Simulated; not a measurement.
# Quasiparticle gap of CrPbO4 (Crocoite)

How far does one-shot GW move the LDA gap of CrPbO4 (Crocoite)?

Method: LDA, then G0W0 on it, plane waves, PAW.

**The experiments to reproduce.**

- Gap 2.3 eV: direct gap from Urbach-type edge fit; optical absorption; 300 K; bulk crystal (20 um platelet cleaved from natural crystal) (“Effects of high-pressure on the structural, vibrational, and electronic properties of monazite-type PbCrO4”, 2011, arxiv:1111.3765).

Most raw output is cut from this account.

## (1) The starting structure

It takes space group P2_1/c (No. 14, monoclinic). The conventional cell has a = 6.790 Å, b = 7.430 Å, c = 8.718 Å, α = 90.00°, β = 127.10°, γ = 90.00°. Nearest to Cr lie 4 O at 1.61 to 1.67 Å. Pb has 7 O at 2.52 to 2.67 Å nearest. O has 1 Cr at 1.61 Å and 2 Pb at 2.56 to 2.66 Å nearest. Nearest to O lie 1 Cr at 1.67 Å and 1 Pb at 2.52 Å. Nearest to O lie 1 Cr at 1.66 Å and 2 Pb at 2.65 to 2.66 Å. O has 1 Cr at 1.67 Å and 2 Pb at 2.55 to 2.67 Å nearest. Farther neighbours and most contacts between anions are not listed.

The start is a cell from the Crystallography Open Database. Spin-orbit coupling is left out unless a step names it. The default PAW set here is soft_2. Its files were made with PBE.

## (2) Relaxing the structure

The structure is relaxed first.

This step: DFT, LDA, plane waves, PAW.

The input, input.yaml:

```yaml
crystal:
  lattice:
    - [6.79, 0.0, 0.0]
    - [0.0, 7.43, 0.0]
    - [-5.2586571924, 0.0, 6.9533725059]
  atoms:
    - { symbol: Cr, position: [0.679, 0.1651, 0.799] }
    - { symbol: Cr, position: [0.321, 0.6651, 0.701] }
    - { symbol: Cr, position: [0.321, 0.8349, 0.201] }
    - { symbol: Cr, position: [0.679, 0.3349, 0.299] }
    - { symbol: Pb, position: [0.1756, 0.145, 0.7782] }
    - { symbol: Pb, position: [0.8244, 0.645, 0.7218] }
    - { symbol: Pb, position: [0.8244, 0.855, 0.2218] }
    - { symbol: Pb, position: [0.1756, 0.355, 0.2782] }
    - { symbol: O, position: [0.659, 0.0989, 0.9646] }
    - { symbol: O, position: [0.341, 0.5989, 0.5354] }
    - { symbol: O, position: [0.341, 0.9011, 0.0354] }
    - { symbol: O, position: [0.659, 0.4011, 0.4646] }
    - { symbol: O, position: [0.8622, 0.3461, 0.8753] }
    - { symbol: O, position: [0.1378, 0.8461, 0.6247] }
    - { symbol: O, position: [0.1378, 0.6539, 0.1247] }
    - { symbol: O, position: [0.8622, 0.1539, 0.3753] }
    - { symbol: O, position: [0.2006, 0.4982, 0.7466] }
    - { symbol: O, position: [0.7994, 0.9982, 0.7534] }
    - { symbol: O, position: [0.7994, 0.5018, 0.2534] }
    - { symbol: O, position: [0.2006, 0.0018, 0.2466] }
    - { symbol: O, position: [0.3923, 0.2173, 0.6113] }
    - { symbol: O, position: [0.6077, 0.7173, 0.8887] }
    - { symbol: O, position: [0.6077, 0.7827, 0.3887] }
    - { symbol: O, position: [0.3923, 0.2827, 0.1113] }
kpoints:
  mp_grid: { grid: [4, 4, 4] }
hamiltonian:
  xc: lda
scf:
  occupations: { method: fermi_dirac, width: 0.02 }
relax:
  f_tol: 0.02
  max_steps: 60
```

Run with:

```console
dft run input.yaml --threads 24 --pin off --max-ram 82944MiB --backend cuda --events-out ev --progress --plain --runs-dir out --devices 1 --max-vram 78GiB
```

Run time: 5.6 s. Hardware: 1 × NVIDIA GB200 (shared by 2 runs) with 24 threads of Arm Neoverse V2, shared host; peak memory 1.3 GiB; 16 s of CPU time.

Step by step:

```
step  energy less that of the first step (eV)  largest force component (eV/Å)
   1                                   0.0000                          1.3823
   2                                  -0.2647                          0.6716
   3                                  -0.3943                          0.2381
   4                                  -0.4358                          0.1906
   5                                  -0.4475                          0.0948
   6                                  -0.4495                          0.0426
   7                                  -0.4504                          0.0066
```

Forces are held to the 4 operations that the run works with; a distortion that breaks them can't arise in this run.

The atoms that moved most (Å):

```
atom      dx      dy      dz  length
 O17  -0.115   0.109  -0.008   0.159
 O18   0.115   0.109   0.008   0.159
 O19   0.115  -0.109   0.008   0.159
 O20  -0.115  -0.109  -0.008   0.159
 Pb7  -0.047   0.081  -0.042   0.102
 Pb6  -0.047  -0.081  -0.042   0.102
 Pb8   0.047   0.081   0.042   0.102
 Pb5   0.047  -0.081   0.042   0.102
```

## (3) The LDA band structure

Levels along a band path and on the mesh show where this functional puts the band edges.

The input, input.yaml:

```yaml
crystal:
  lattice:
    - [6.79, 0.0, 0.0]
    - [0.0, 7.43, 0.0]
    - [-5.2586571924, 0.0, 6.9533725059]
  atoms:
    - { symbol: Cr, position: [0.6827455781, 0.1648256637, 0.7987421291] }
    - { symbol: Cr, position: [0.3172544219, 0.6648256637, 0.7012578709] }
    - { symbol: Cr, position: [0.3172544219, 0.8351743363, 0.2012578709] }
    - { symbol: Cr, position: [0.6827455781, 0.3351743363, 0.2987421291] }
    - { symbol: Pb, position: [0.1871410961, 0.1341125341, 0.7842370291] }
    - { symbol: Pb, position: [0.8128589039, 0.6341125341, 0.7157629709] }
    - { symbol: Pb, position: [0.8128589039, 0.8658874659, 0.2157629709] }
    - { symbol: Pb, position: [0.1871410961, 0.3658874659, 0.2842370291] }
    - { symbol: O, position: [0.6494316439, 0.0945511798, 0.9623487129] }
    - { symbol: O, position: [0.3505683561, 0.5945511798, 0.5376512871] }
    - { symbol: O, position: [0.3505683561, 0.9054488202, 0.0376512871] }
    - { symbol: O, position: [0.6494316439, 0.4054488202, 0.4623487129] }
    - { symbol: O, position: [0.8549356126, 0.3467126587, 0.8754310506] }
    - { symbol: O, position: [0.1450643874, 0.8467126587, 0.6245689494] }
    - { symbol: O, position: [0.1450643874, 0.6532873413, 0.1245689494] }
    - { symbol: O, position: [0.8549356126, 0.1532873413, 0.3754310506] }
    - { symbol: O, position: [0.1828208078, 0.5129152685, 0.7454805302] }
    - { symbol: O, position: [0.8171791922, 1.0129152685, 0.7545194698] }
    - { symbol: O, position: [0.8171791922, 0.4870847315, 0.2545194698] }
    - { symbol: O, position: [0.1828208078, -0.0129152685, 0.2454805302] }
    - { symbol: O, position: [0.4038137271, 0.2105375638, 0.6106746281] }
    - { symbol: O, position: [0.5961862729, 0.7105375638, 0.8893253719] }
    - { symbol: O, position: [0.5961862729, 0.7894624362, 0.3893253719] }
    - { symbol: O, position: [0.4038137271, 0.2894624362, 0.1106746281] }
kpoints:
  mp_grid: { grid: [4, 4, 4] }
  band_path:
    path:
      - [0.0, 0.0, 0.0]
      - [0.0, 0.5, 0.0]
      - [0.0, 0.5, 0.5]
      - [0.0, 0.0, 0.5]
      - [0.0, 0.0, 0.0]
      - [-0.5, 0.0, 0.5]
      - [-0.5, 0.5, 0.5]
      - [0.0, 0.5, 0.0]
      - [-0.5, 0.5, 0.0]
      - [-0.5, 0.0, 0.0]
      - [0.0, 0.0, 0.0]
    npoints: 10
hamiltonian:
  xc: lda
scf:
  occupations: { method: fermi_dirac, width: 0.02 }
  n_extra_bands: 12
output:
  eigenvalues: true
  forces: true
  stress: true
```

The job ended after 4 s (1 × NVIDIA GB200 (shared by 2 runs) with 24 threads; peak memory 1.2 GiB).

Numbers from this step:

```yaml
pressure: -2.933 GPa
filled_bands: 104
gap: 1.750 eV
valence_top_at: k = (-0.500, 0.000, 0.250)
conduction_bottom_at: Y_2
least_direct_gap: 1.834 eV
```

Over mesh and path the gap is 1.750 eV, from k = (-0.500, 0.000, 0.250) to k = (-0.500, 0.000, 0.000). The least direct gap found is 1.834 eV, at k = (-0.500, 0.000, 0.250).

Electronic bands along the path, in eV, zero at the top of the highest nominally filled band:

```
  point  band 101  band 102  band 103  band 104  band 105  band 106  band 107  band 108
      Γ     -0.67     -0.49     -0.47     -0.44      2.27      2.30      2.52      2.66
halfway     -0.71     -0.56     -0.47     -0.40      2.30      2.35      2.51      2.55
      Z     -0.66     -0.66     -0.45     -0.45      2.39      2.39      2.46      2.46
halfway     -0.70     -0.70     -0.55     -0.55      2.42      2.42      2.46      2.46
      D     -0.66     -0.66     -0.62     -0.62      2.42      2.42      2.52      2.52
halfway     -0.76     -0.76     -0.57     -0.57      2.40      2.40      2.58      2.58
      B     -0.76     -0.76     -0.60     -0.60      2.38      2.38      2.60      2.60
halfway     -0.81     -0.67     -0.51     -0.50      2.34      2.35      2.54      2.60
      Γ     -0.67     -0.49     -0.47     -0.44      2.27      2.30      2.52      2.66
halfway     -0.65     -0.54     -0.35     -0.17      2.14      2.31      2.41      2.49
      A     -0.59     -0.59     -0.05     -0.05      2.02      2.02      2.34      2.34
halfway     -0.63     -0.63     -0.10     -0.10      2.06      2.06      2.30      2.30
      E     -0.71     -0.71     -0.16     -0.16      2.16      2.16      2.21      2.21
halfway     -0.70     -0.70     -0.31     -0.31      2.30      2.30      2.40      2.40
      Z     -0.66     -0.66     -0.45     -0.45      2.39      2.39      2.46      2.46
halfway     -0.61     -0.61     -0.40     -0.40      2.28      2.28      2.46      2.46
     C2     -0.53     -0.53     -0.29     -0.29      2.02      2.02      2.34      2.34
halfway     -0.60     -0.60     -0.28     -0.17      1.84      2.16      2.29      2.33
     Y2     -0.75     -0.63     -0.25     -0.10      1.75      2.22      2.27      2.27
halfway     -0.74     -0.55     -0.38     -0.31      2.11      2.32      2.36      2.46
      Γ     -0.67     -0.49     -0.47     -0.44      2.27      2.30      2.52      2.66
```

## (4) One-shot GW

G0W0 replaces the xc potential by a self-energy built once from the orbitals of the start. Levels are corrected in the window of bands that the input names, at points of the mesh.

This step: G0W0 on LDA, plane waves, PAW.

input.yaml: that of step 3 with these lines changed.

```diff
@@ -31,17 +31,3 @@
 kpoints:
-  mp_grid: { grid: [4, 4, 4] }
-  band_path:
-    path:
-      - [0.0, 0.0, 0.0]
-      - [0.0, 0.5, 0.0]
-      - [0.0, 0.5, 0.5]
-      - [0.0, 0.0, 0.5]
-      - [0.0, 0.0, 0.0]
-      - [-0.5, 0.0, 0.5]
-      - [-0.5, 0.5, 0.5]
-      - [0.0, 0.5, 0.0]
-      - [-0.5, 0.5, 0.0]
-      - [-0.5, 0.0, 0.0]
-      - [0.0, 0.0, 0.0]
-    npoints: 10
+  mp_grid: { grid: [2, 2, 2] }
 hamiltonian:
@@ -49,7 +35,8 @@
 scf:
-  occupations: { method: fermi_dirac, width: 0.02 }
-  n_extra_bands: 12
-output:
-  eigenvalues: true
-  forces: true
-  stress: true
+  occupations: { method: fixed }
+gw:
+  n_empty_bands: 918
+  ecut_chi: 110.0
+  qp_bands: [v4, c4]
+  qp_kpoints: band_edges
+  screening: { model: contour_deformation }
```

The job ended after 16 s (1 × NVIDIA GB200 (shared by 2 runs) with 24 threads; peak memory 3.5 GiB).

This step gave:

* bands summed: 1022
* RPA ε∞ on this mesh (eigenvalues): 4.630, 4.956, 6.658
* plane waves in the screening matrix: 921
* q-points in the mesh: 8
* G0W0 gap over the corrected points: 3.471 eV
* k of the valence top: -0.5, 0, -0.5
* k of the conduction bottom: -0.5, 0, 0
* starting gap on the mesh: 1.794 eV
* Z at the valence top: 0.7324
* Z at the conduction bottom: 0.7186
* least direct G0W0 gap over the corrected points: 3.550 eV

Over all 8 irreducible mesh points the G0W0 gap is 3.471 eV, from k = (-0.500, 0.000, -0.500) to k = (-0.500, 0.000, 0.000). The LDA gap of this run on the mesh is 1.794 eV. The two states that bound the G0W0 gap lie that far apart at the start, so the correction of the gap is 3.471 − 1.794 = +1.677 eV. The start of this run differs from the step before in mesh (4×4×4 and 2×2×2). The program marks 27 of the 64 corrected levels as in doubt (energies apart), neither edge state among them.

Labels follow the order of the start: v1 is the top filled band, c1 the lowest empty one; levels that stay degenerate share a row, the window can cut a multiplet, doubted levels are not marked in this list, bands outside the window were not corrected, and the list may be a part of the corrected levels. The levels before and after the correction (eV, zero at the valence-band top of each column):

```
           conduction bottom  valence top
Kohn-Sham               1.79         0.00
     G0W0               3.47         0.00
```

```
                         level  occupation  energy (eV)
Kohn-Sham        (-0.5 0 0) v3           2       -0.580
Kohn-Sham        (-0.5 0 0) v2           2       -0.201
Kohn-Sham        (-0.5 0 0) v1           2       -0.042
Kohn-Sham        (-0.5 0 0) c1           0        1.794
Kohn-Sham        (-0.5 0 0) c2           0        2.268
Kohn-Sham        (-0.5 0 0) c3           0        2.310
Kohn-Sham     (-0.5 0 -0.5) v3           2       -0.534
Kohn-Sham  (-0.5 0 -0.5) v2-v1           2        0.000
Kohn-Sham  (-0.5 0 -0.5) c1-c2           0        2.066
Kohn-Sham     (-0.5 0 -0.5) c3           0        2.382
     G0W0        (-0.5 0 0) v3           2       -0.660
     G0W0        (-0.5 0 0) v2           2       -0.274
     G0W0        (-0.5 0 0) v1           2       -0.079
     G0W0        (-0.5 0 0) c1           0        3.471
     G0W0        (-0.5 0 0) c2           0        3.948
     G0W0        (-0.5 0 0) c3           0        3.986
     G0W0     (-0.5 0 -0.5) v3           2       -0.656
     G0W0  (-0.5 0 -0.5) v2-v1           2        0.000
     G0W0  (-0.5 0 -0.5) c1-c2           0        3.740
     G0W0     (-0.5 0 -0.5) c3           0        4.057
```

The parts of the quasiparticle energy for the two states that bound the G0W0 gap, in eV on the run's own scale (QP = start + Σx + Σc − Vxc, with Σc at the quasiparticle energy):

```
             edge                        k  band  start       Σx      Σc      Vxc      Z     QP
      valence top  (-0.500, 0.000, -0.500)   103  5.514  −23.882   2.813  −20.973  0.732  5.418
conduction bottom   (-0.500, 0.000, 0.000)   105  7.308  −17.869  −5.220  −24.671  0.719  8.890
```

[end of part 1 of 2]

[Paths, hosts, dates, memory and timing lines, banners, echoed tables and standing remarks are left out of the program output.]

[Logs are printed without paths, hosts, clocks, repeated set-up lines and the standing remarks that a program may print on its own settings, such as how far it seeks lower states.]

[Runs of the session that timed out or met a known fault of the program may be left out.]

[Cells called generated may have been cut or substituted from an entry of the Crystallography Open Database or the Materials Project.]

[Hosts, paths, dates, database ids (printed as entryN), source tags and the programs' standing remarks are cut or masked in the printed files.]

[Where an RPA ε∞ is given, it is that of the G0W0 mesh and is not shown converged in it. Names of k-points follow the symmetry that the program found, which can be lower than the space group named. Band edges on a path are those of the sampled points; other points can move an edge, and change direct to indirect where valleys lie close.]

[Hybrid gaps are those of their k-mesh and are not shown converged in it.]
